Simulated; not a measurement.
# The AlP/GaP superlattice along [001]: levels across the interface

Wanted: how the levels line up in the AlP/GaP superlattice along [001].

Method: DFT, LDA, plane-wave PAW, default files, scalar-relativistic.

Most raw output is cut from this account.

## 1. Starting point

The cell holds 16 atoms: 4 Al, 8 P and 4 Ga. Its edges and angles: a = 3.854 Å, b = 3.854 Å, c = 21.804 Å, α = 90.0°, β = 90.0°, γ = 90.0°. It derives from AlP and GaP. How the cell was made: superlattice; lower half AlP; upper half GaP; 8 atomic planes a side; in-plane lattice 5.4505 Å as the cubic edge. The structure's axis is c.

## 2. Relaxation

Atoms near a foreign or missing neighbour move off the ideal sites, so they are relaxed first.

input.yaml reads:

```yaml
crystal:
  lattice:
    - [3.8540855109, 0.0, 0.0]
    - [0.0, 3.8540855109, 0.0]
    - [0.0, 0.0, 21.8041]
  atoms:
    - { symbol: Al, position: [0.0, 0.0, 0.0] }
    - { symbol: P, position: [0.5, 0.0, 0.0625060195] }
    - { symbol: Al, position: [0.5, 0.5, 0.125012039] }
    - { symbol: P, position: [0.0, 0.5, 0.1875180585] }
    - { symbol: Al, position: [0.0, 0.0, 0.250024078] }
    - { symbol: P, position: [0.5, 0.0, 0.3125300976] }
    - { symbol: Al, position: [0.5, 0.5, 0.3750361171] }
    - { symbol: P, position: [0.0, 0.5, 0.4375421366] }
    - { symbol: Ga, position: [0.0, 0.0, 0.5000481561] }
    - { symbol: P, position: [0.5, 0.0, 0.5625421366] }
    - { symbol: Ga, position: [0.5, 0.5, 0.6250361171] }
    - { symbol: P, position: [0.0, 0.5, 0.6875300976] }
    - { symbol: Ga, position: [0.0, 0.0, 0.750024078] }
    - { symbol: P, position: [0.5, 0.0, 0.8125180585] }
    - { symbol: Ga, position: [0.5, 0.5, 0.875012039] }
    - { symbol: P, position: [0.0, 0.5, 0.9375060195] }
kpoints:
  mp_grid: { grid: [6, 6, 2] }
scf:
  occupations: { method: fermi_dirac, width: 0.02 }
  n_extra_bands: 16
hamiltonian:
  xc: lda
  pseudopotentials: { kind: paw }
output:
  forces: true
relax:
  f_tol: 0.03
  max_steps: 40
  cell: { fix: [a, b, angles] }
```

The run is started by

```sh
dft run input.yaml --threads 4 --pin off --max-ram 11264MiB --backend cpu --events-out ev --progress --plain --runs-dir out
```

It took 16 s on 4 threads of Intel Xeon 6975P-C (Granite Rapids), shared host; peak memory 0.97 GiB; 60 s of CPU time.

Step by step:

```csv
step,energy less that of the first step (eV),largest force component (eV/Å),pressure (GPa),volume (Å³)
1,0.0000,0.0721,-1.77,323.88
2,-0.0335,0.0059,-0.69,319.74
3,-0.0339,0.0009,-0.57,319.28
4*,-0.0327,0.0009,-0.57,319.28
```

Relaxation steps marked * repeat the geometry before them on a plane-wave basis chosen anew for their cell, so energy and pressure can jump there.

The run keeps the 8 symmetry operations that it works with, so distortions that break them were not tested.

```csv
cell as run,before,after,change
a (Å),3.854,3.854,+0.0 %
b (Å),3.854,3.854,+0.0 %
c (Å),21.804,21.494,-1.4 %
volume (Å³/atom),20.24,19.95,-1.4 %
```

The atoms that moved most (Å, as changes of fractional coordinates times the final cell):

```csv
atom,dx,dy,dz,length
P16,0.000,0.000,-0.033,0.033
P8,0.000,0.000,0.033,0.033
Ga15,0.000,0.000,-0.029,0.029
Ga9,0.000,0.000,0.029,0.029
Al7,0.000,0.000,0.029,0.029
Al1,0.000,0.000,-0.028,0.028
P14,0.000,0.000,-0.020,0.020
P6,0.000,0.000,0.020,0.020
```

Numbers from this step:

```
free energy         : -22695.1747 eV
Fermi energy        : 6.713 eV
gap by band count   : 1.197 eV
symmetry operations : 8
pressure            : -0.5739 GPa
```

The relaxation ends with a largest force component of 8.7e-4 eV/Å.

## 3. Layer-resolved bands, DOS and potential

The main run: states along the in-plane path, weighed by the side they lie on, with the projected DOS and the planar potential.

input.yaml reads:

```yaml
crystal:
  lattice:
    - [3.8540855109, 0.0, 0.0]
    - [0.0, 3.8540855109, 0.0]
    - [0.0, 0.0, 21.4944117843]
  atoms:
    - { symbol: Al, position: [0.0, 0.0, -0.0013174411] }
    - { symbol: P, position: [0.5, 0.0, 0.0615917078] }
    - { symbol: Al, position: [0.5, 0.5, 0.1245529439] }
    - { symbol: P, position: [0.0, 0.5, 0.187524078] }
    - { symbol: Al, position: [0.0, 0.0, 0.2504952122] }
    - { symbol: P, position: [0.5, 0.0, 0.3134564483] }
    - { symbol: Al, position: [0.5, 0.5, 0.3763655972] }
    - { symbol: P, position: [0.0, 0.5, 0.4390752767] }
    - { symbol: Ga, position: [0.0, 0.0, 0.5013880854] }
    - { symbol: P, position: [0.5, 0.0, 0.5634678086] }
    - { symbol: Ga, position: [0.5, 0.5, 0.625486503] }
    - { symbol: P, position: [0.0, 0.5, 0.687524078] }
    - { symbol: Ga, position: [0.0, 0.0, 0.7495616531] }
    - { symbol: P, position: [0.5, 0.0, 0.8115803475] }
    - { symbol: Ga, position: [0.5, 0.5, 0.8736600706] }
    - { symbol: P, position: [0.0, 0.5, 0.9359728794] }
kpoints:
  mp_grid: { grid: [6, 6, 2] }
scf:
  occupations: { method: fermi_dirac, width: 0.02 }
  n_extra_bands: 17
hamiltonian:
  xc: lda
  pseudopotentials: { kind: paw }
output:
  forces: true
  stress: true
  write_potential: true
  volumetric_format: []
  dos:
    projected: true
    de: 0.05
    e_range: [-30, 12]
    nscf_kmesh: { grid: [10, 10, 2] }
    method: { smearing: { sigma: 0.1, scheme: gaussian } }
  eigenstates:
    kpoints:
      - [0.5, 0.5, 0.0]
      - [0.46428571, 0.46428571, 0.0]
      - [0.42857143, 0.42857143, 0.0]
      - [0.39285714, 0.39285714, 0.0]
      - [0.35714286, 0.35714286, 0.0]
      - [0.32142857, 0.32142857, 0.0]
      # [... 26 more points ...]
      - [0.5, 0.4, 0.0]
      - [0.5, 0.45, 0.0]
    e_range: [-8.0, 6.0]
    unfold:
      supercell_matrix: [[1, 0, 0], [0, 1, 0], [0, 0, 1]]
      layers: { axis: 3, edges: [0.12752, 0.31002, 0.62753, 0.81002] }
```

Wall time 25 s (4 threads); peak memory 1.2 GiB; 96 s of CPU time.

Numbers from this step:

* pressure: -0.5738 GPa
* gap on the k-mesh: 1.197 eV
* zero of energy: valence-band maximum
* share of occupied states in no projected shell: 0.0041 of the occupied states in the window

A(k,E), total over k along the path and E. Zero: valence-band maximum.

Values in eV⁻¹, 12 rows by 16 columns, each cell a mean:
```
 3.3  4.2  5.5  6.3  7.5  6.2  6.3  5.3  3.2  1.6  2.0  3.6  4.9  4.1  3.2  3.4
 5.0  5.0  4.1  1.7  2.3  5.7  4.5  5.4  4.8  6.1  5.1  3.7  4.0  5.4  5.3  5.0
 3.7  3.1  1.4  0.3  0.2  2.3  4.5  3.5  2.1  0.9  1.6  1.5  0.2  0.8  2.9  3.7
 0.5  0.2  0.1  0.1  0.2  0.3  0.9  0.5  0.3  0.2  0.2  0.2  0.1  0.1  0.2  0.5
 0.1  0.1  0.1  0.3  2.0  4.0  4.4  4.4  3.6  1.8  0.6  0.4  0.2  0.1  0.1  0.1
 0.2  0.2  1.4  4.9  5.1  5.2  5.3  4.5  5.2  7.6  9.8  9.4  4.6  0.8  0.2  0.2
 2.5  5.8  7.1  5.0  4.6  6.2  7.5  7.3  5.4  4.2  3.3  4.6  7.3  7.2  5.1  2.4
11.3  6.7  3.9  4.1  6.6  4.6  3.8  4.1  4.0  2.7  2.1  2.1  4.3  7.7  8.1 11.3
 2.8  4.1  4.9  5.5  2.6  2.0  0.9  1.8  2.4  2.7  1.6  0.4  0.4  1.1  3.4  2.7
 0.7  2.1  3.5  2.8  2.0  1.5  1.7  1.5  2.0  2.0  2.2  2.2  2.2  2.3  1.3  0.7
 3.8  3.5  2.8  2.1  1.7  1.1  0.7  1.0  1.9  3.1  3.7  4.1  4.2  4.4  3.9  3.8
 3.9  2.9  1.5  0.9  0.7  0.7  0.7  0.7  0.7  1.1  2.0  2.1  1.9  1.8  3.4  3.9
```
Columns: k along the path (Å⁻¹) from 0 to 2.78; rows upwards: E (eV) from -7.10 to 3.96.

A(k,E), AlP middle over k along the path and E. Zero: valence-band maximum.

Values in eV⁻¹, 12 rows by 16 columns, each cell a mean:
```
0.62 0.74 0.95 1.23 1.20 1.15 1.18 0.97 0.71 0.35 0.50 0.95 1.07 0.70 0.57 0.65
0.86 0.84 0.84 0.31 0.41 0.83 0.77 0.84 0.61 0.97 0.86 0.48 0.60 1.03 0.85 0.85
0.79 0.71 0.29 0.06 0.03 0.45 0.69 0.58 0.38 0.12 0.13 0.14 0.04 0.23 0.73 0.80
0.12 0.05 0.03 0.02 0.03 0.06 0.20 0.10 0.04 0.03 0.03 0.03 0.02 0.03 0.04 0.11
0.03 0.02 0.03 0.05 0.24 0.52 0.54 0.53 0.42 0.19 0.08 0.07 0.04 0.03 0.02 0.03
0.04 0.05 0.24 0.85 0.99 1.13 1.18 1.01 1.08 1.43 1.67 1.57 0.78 0.15 0.05 0.04
0.54 1.14 1.32 0.99 0.93 1.24 1.59 1.49 1.05 0.76 0.63 0.90 1.37 1.33 1.01 0.52
2.02 1.17 0.74 0.82 1.22 0.74 0.53 0.66 0.76 0.54 0.38 0.34 0.69 1.35 1.45 2.02
0.49 0.72 0.93 0.99 0.46 0.41 0.18 0.37 0.47 0.53 0.33 0.08 0.07 0.14 0.50 0.46
0.20 0.64 0.90 0.72 0.53 0.39 0.40 0.39 0.52 0.52 0.53 0.64 0.67 0.75 0.41 0.19
1.30 0.87 0.42 0.23 0.17 0.11 0.08 0.11 0.26 0.58 0.90 0.94 0.88 0.85 1.19 1.32
0.04 0.03 0.02 0.02 0.03 0.04 0.05 0.05 0.03 0.04 0.07 0.10 0.08 0.04 0.03 0.04
```
Columns: k along the path (Å⁻¹) from 0 to 2.78; rows upwards: E (eV) from -7.10 to 3.96.

A(k,E), GaP middle over k along the path and E. Zero: valence-band maximum.

Values in eV⁻¹, 12 rows by 16 columns, each cell a mean:
```
0.60 0.80 1.08 1.10 1.62 1.11 1.12 0.95 0.42 0.16 0.16 0.28 0.71 0.78 0.62 0.63
0.96 0.95 0.65 0.30 0.41 1.26 0.92 1.11 0.96 1.05 0.81 0.71 0.78 0.97 1.06 0.96
0.56 0.40 0.21 0.06 0.03 0.39 0.93 0.64 0.32 0.16 0.37 0.35 0.04 0.09 0.35 0.56
0.06 0.03 0.02 0.02 0.03 0.06 0.12 0.08 0.05 0.04 0.03 0.03 0.02 0.02 0.03 0.06
0.02 0.02 0.03 0.07 0.49 0.91 1.00 1.01 0.83 0.43 0.13 0.08 0.04 0.02 0.02 0.02
0.03 0.04 0.28 0.94 0.85 0.77 0.78 0.63 0.78 1.27 1.74 1.70 0.86 0.16 0.04 0.03
0.39 0.97 1.26 0.85 0.75 1.00 1.14 1.16 0.91 0.72 0.56 0.77 1.20 1.28 0.85 0.37
2.13 1.28 0.69 0.67 1.18 0.93 0.87 0.86 0.74 0.47 0.36 0.36 0.78 1.27 1.45 2.12
0.54 0.78 0.86 1.02 0.49 0.35 0.16 0.33 0.44 0.47 0.26 0.07 0.06 0.23 0.69 0.52
0.04 0.07 0.39 0.37 0.26 0.20 0.24 0.22 0.30 0.31 0.32 0.24 0.18 0.09 0.05 0.04
0.09 0.50 0.57 0.42 0.38 0.25 0.16 0.22 0.40 0.55 0.57 0.74 0.82 0.91 0.32 0.09
1.40 1.00 0.57 0.37 0.24 0.21 0.22 0.22 0.26 0.44 0.76 0.75 0.71 0.68 1.25 1.41
```
Columns: k along the path (Å⁻¹) from 0 to 2.78; rows upwards: E (eV) from -7.10 to 3.96.

Peaks of A(k,E) at the labelled points: for each region the eleven nearest the zero at most, each over 6 % of that point's highest, less those above the energy where the solved bands run out; weight and spread sum the levels within three half widths or 0.3 eV, so near peaks share levels. Peaks of the spectral function, the first 40 of 87 rows:

```csv
point,weight on,E (eV),A (1/eV),weight near the peak,rms spread of levels (eV)
M,total,-3.56,9.564,4,0.119
M,total,-3.32,10.92,8,0.211
M,total,-3.04,23.4,10,0.137
M,total,-2.98,23.09,8,0.054
M,total,-2.5,16.69,4,0.003
M,total,1.34,7.76,2,0.02
M,total,1.94,8.451,2,0
M,total,2.56,12.18,4,0.059
M,total,3.16,16.02,4,0.006
M,AlP middle,-5.44,2.853,1.436,0.103
M,AlP middle,-3.56,1.759,0.58,0.113
M,AlP middle,-3.32,1.327,1.231,0.225
M,AlP middle,-2.96,4.316,1.47,0.057
M,AlP middle,-2.5,3.552,0.858,0.003
M,AlP middle,1.34,2.11,0.548,0.019
M,AlP middle,1.94,1.389,0.324,0
M,AlP middle,2.56,2.119,0.657,0.054
M,AlP middle,3.16,3.079,0.767,0.006
M,GaP middle,-6.68,3.944,1.46,0.057
M,GaP middle,-3.56,1.728,0.905,0.116
M,GaP middle,-3.32,2.775,1.717,0.196
M,GaP middle,-3.04,4.415,1.998,0.148
M,GaP middle,-2.5,2.529,0.599,0.003
M,GaP middle,1.34,0.809,0.201,0.019
M,GaP middle,1.94,1.641,0.393,0
M,GaP middle,2.58,2.569,0.778,0.047
M,GaP middle,3.14,2.899,0.721,0.006
Γ,total,-2.62,9.419,6,0.136
Γ,total,-2.34,16.44,6,0.136
Γ,total,-1.66,16.92,6,0.121
Γ,total,-1.4,9.723,6,0.121
Γ,total,-0.7,14.08,4,0.033
Γ,total,-0.02,11.49,3,0.021
Γ,total,1.22,4.773,2,0.136
Γ,total,1.56,6.632,2,0.049
Γ,total,1.86,5.445,4,0.238
Γ,total,2.16,10.21,5,0.189
Γ,total,2.44,7.016,5,0.158
Γ,AlP middle,-2.62,0.788,1.069,0.093
Γ,AlP middle,-2.32,3.83,0.952,0.008
```

The DOS has structure finer than the step of the table below, so its rows give means over 0.5 eV, whole bins alone (the curve runs from -16.4 to 3.67 eV). Peaks (eV: height): total -14.53: 147; P 3p -5.43: 5.60, -3.53: 5.88, -2.13: 8.94, -1.53: 9.51; P 3s -14.63: 1.14, -9.93: 6.23, -9.53: 6.62, 2.87: 1.48; Ga 4p -9.53: 1.66, -2.13: 1.88, -1.53: 1.69, 2.77: 1.83; Al 3p -9.63: 1.72, -2.13: 1.85, 2.87: 2.09, 3.37: 2.29.

The DOS by E, zero at the valence-band maximum; means over each step; 7 of 8 lines; values in states/eV/cell:

```csv
E (eV),total,P 3p,P 3s,Ga 4p,Al 3p,Ga 4s,Al 3s
-15.5,0,0,0,0,0,0,0
-15.0,1.73,0.00395,0.0458,0.00943,4.8e-4,0.00195,1.9e-4
-14.5,77.4,0.331,0.421,0.0930,0.0137,0.0225,0.00377
-14.0,0.876,0.00173,7.0e-5,1.8e-4,3.2e-5,1.6e-5,0
-13.5,0,0,0,0,0,0,0
-13.0,0,0,0,0,0,0,0
-12.5,0.188,0.00291,0.0892,0.0109,0.00389,0.0727,0.00645
-12.0,1.20,0.0349,0.545,0.135,0.0421,0.334,0.0951
-11.5,2.72,0.106,1.23,0.344,0.220,0.449,0.326
-11.0,4.18,0.181,1.96,0.538,0.493,0.522,0.411
-10.5,6.64,0.256,3.41,0.808,0.898,0.655,0.482
-10.0,9.65,0.258,5.53,1.12,1.49,0.531,0.526
-9.5,7.31,0.0813,4.60,1.11,1.07,0.151,0.124
-9.0,0.108,2.8e-4,0.0701,0.0234,0.00981,4.4e-4,4.3e-4
-8.5,0,0,0,0,0,0,0
-8.0,0,0,0,0,0,0,0
-7.5,0,0,0,0,0,0,0
-7.0,0.103,0.0472,4.6e-4,4.5e-4,1.4e-4,0.0536,1.6e-4
-6.5,5.25,2.33,0.225,0.409,0.0945,2.08,0.0623
-6.0,4.84,2.18,0.318,0.392,0.183,1.51,0.210
-5.5,7.81,4.10,0.397,0.303,0.516,0.626,1.81
-5.0,5.23,2.76,0.460,0.208,0.376,0.319,1.06
-4.5,2.84,1.48,0.379,0.139,0.183,0.248,0.375
-4.0,3.95,2.24,0.276,0.567,0.443,0.180,0.202
-3.5,8.76,5.22,0.309,1.43,1.21,0.225,0.283
-3.0,8.88,5.40,0.287,1.40,1.20,0.241,0.267
-2.5,11.7,7.52,0.239,1.72,1.69,0.194,0.241
-2.0,11.9,8.02,0.173,1.64,1.64,0.141,0.163
-1.5,11.6,8.26,0.124,1.46,1.38,0.104,0.114
-1.0,8.68,6.57,0.0604,1.03,0.795,0.0485,0.0458
-0.5,3.62,2.89,0.0167,0.411,0.207,0.0128,0.0143
0.0,0.829,0.696,0.00257,0.0790,0.0289,0.00170,0.00185
0.5,1.7e-4,1.5e-4,0,1.3e-5,4.3e-6,0,0
1.0,0.0374,7.2e-4,0.00905,0.00353,0.0186,9.6e-4,3.7e-4
1.5,0.978,0.0820,0.195,0.139,0.361,0.0463,0.0294
2.0,3.67,0.558,0.570,0.606,0.802,0.403,0.219
2.5,8.32,1.64,1.12,1.31,1.35,1.15,0.536
3.0,11.1,2.37,1.35,1.53,1.85,1.32,1.01
```

Sums over each group's atoms; a table of it gives point samples, which can step over narrow peaks. The DOS of the group by E, zero at the valence-band maximum; 7 of 16 lines; values in states/eV:

```csv
E (eV),other atoms: P 3p,other atoms: P 3s,other atoms: Ga 4p,other atoms: Al 3p,AlP middle: P 3p,GaP middle: P 3p,other atoms: Ga 4s
-13,0,0,0,0,0,0,0
-12,0.0292,0.506,0.114,0.0382,7.2e-4,0.0125,0.309
-11,0.146,1.52,0.431,0.387,0.0183,0.0300,0.426
-10,0.205,4.28,0.929,1.11,0.0273,0.0428,0.404
-9,3.4e-5,0.0101,0.00331,0.00148,2.7e-6,2.4e-6,4.5e-5
-8,0,0,0,0,0,0,0
-7,0.00407,0,8.0e-6,5.0e-6,2.3e-6,0.00145,0.00464
-6,2.26,0.299,0.389,0.223,0.0540,0.322,1.45
-5,2.11,0.375,0.170,0.294,0.468,0.161,0.220
-4,1.21,0.152,0.320,0.244,0.200,0.218,0.101
-3,4.06,0.201,1.09,0.887,0.647,0.693,0.180
-2,5.94,0.118,1.25,1.22,1.09,0.907,0.0891
-1,5.15,0.0444,0.796,0.632,0.936,0.764,0.0336
0,0.385,0.00141,0.0415,0.0162,0.0227,0.112,0.00105
1,2.2e-4,0.00194,7.4e-4,0.00418,0,2.3e-5,3.2e-4
2,0.410,0.437,0.435,0.619,0.0476,0.0710,0.342
3,1.79,1.04,1.16,1.30,0.185,0.446,1.07
```

Simulated valence spectra by photon energy, shown to 13 eV, since a deeper line would dwarf them at some energies; the 100 % can be that line's tail at the edge; this run's widths, added to any smearing of the DOS itself: Gaussian 0.15 eV, Lorentzian 0.05 eV plus 0.08 an eV of depth. Table of intensity by binding energy, zero at the valence-band maximum; values in % of the maximum within 13 eV:

```csv
binding energy (eV),21.2 eV,40.8 eV,100 eV,1486.7 eV,8047.8 eV
-1,1.33,1.76,2.16,1.79,0.813
0,10.5,8.61,8.91,5.34,1.89
1,79.3,61.7,57.6,31.6,11.0
2,95.9,80.1,69.6,42.6,19.6
3,69.4,63.4,51.6,38.2,24.1
4,34.2,37.4,28.9,26.1,20.7
5,35.1,50.9,34.5,36.7,34.9
6,29.5,42.8,31.3,43.1,57.8
7,7.34,13.8,12.4,16.4,18.7
8,3.17,11.7,11.0,14.0,11.0
9,7.07,35.2,23.1,37.3,33.6
10,19.1,99.6,54.6,99.8,99.8
11,9.93,61.5,45.0,69.3,62.7
12,-,35.2,49.9,54.1,30.2
```

Maxima picked by a test of local sharpness, so broad peaks and shoulders can be missing; peaks within 0.45 eV of a curve's cut are left out. Valence peaks, by row:

```csv
photon energy (eV),binding energy (eV),height (% of the maximum within 13 eV),main shell,its share (%)
21.2,9.954,19.17,P 3s,39.72
21.2,5.354,43.92,P 3p,76.97
21.2,3.454,62.82,P 3p,76.37
21.2,2.154,99.1,P 3p,80.95
21.2,1.554,100,P 3p,83.48
40.8,14.5,230.5,Ga 3d,97.58
40.8,9.954,100,P 3s,77.48
40.8,5.354,63.11,P 3p,38.84
40.8,3.454,59.21,P 3p,58.74
40.8,2.204,84.24,P 3p,68.55
40.8,1.604,81.34,P 3p,74.14
100,14.5,703.9,Ga 3d,99.62
100,10,54.72,P 3s,55.98
100,6.154,31.66,P 3p,54.11
100,5.354,42.2,P 3p,59.62
100,2.154,72.15,P 3p,82.72
100,1.554,72.54,P 3p,85.63
1487,14.5,556.8,Ga 3d,99.1
1487,9.954,100,P 3s,72.89
1487,6.254,46.52,Ga 4s,53.49
1487,5.404,45.58,Al 3s,27.25
1487,3.504,36.79,P 3p,38.23
1487,2.204,45.6,P 3p,51.5
1487,1.604,42.06,P 3p,58.31
8048,14.5,50.1,Ga 3d,88.92
8048,9.954,100,P 3s,80.36
8048,6.254,67.11,Ga 4s,81.56
8048,3.554,24.53,Ga 4s,35.18
8048,3.104,24.43,Ga 4s,35.88
```

From the valence-band maximum. The planar mean, electrostatic potential by z:

```csv
z (Å),"planar mean, electrostatic potential (eV)"
0.0,-1.45
0.5,-2.14
1.0,-4.81
1.5,-5.62
2.0,-2.65
2.5,-1.55
3.0,-1.74
3.5,-3.44
4.0,-5.93
4.5,-3.84
5.0,-1.84
5.5,-1.50
6.0,-2.39
6.5,-5.29
7.0,-5.19
7.5,-2.31
8.0,-1.49
8.5,-1.90
9.0,-4.07
9.5,-5.83
10.0,-3.25
10.5,-2.37
11.0,-2.40
11.5,-3.06
12.0,-5.73
12.5,-4.36
13.0,-2.39
13.5,-2.43
14.0,-2.53
14.5,-5.04
15.0,-5.32
15.5,-2.66
16.0,-2.43
16.5,-2.39
17.0,-4.02
17.5,-5.85
18.0,-3.37
18.5,-2.39
19.0,-2.38
19.5,-3.01
20.0,-5.76
20.5,-4.46
21.0,-2.02
```

(Part 1 of 2 ends here.)

[Logs are printed without paths, hosts, clocks, repeated set-up lines and the standing remarks that a program may print on its own settings, such as how far it seeks lower states.]

[Hosts, paths, dates, database ids (printed as entryN), source tags and the programs' standing remarks are cut or masked in the printed files.]

[Maps of the electrostatic potential energy from the program leave out the sawtooth potential of an applied field or a dipole correction, so their vacuum need not be flat; work functions include it.]
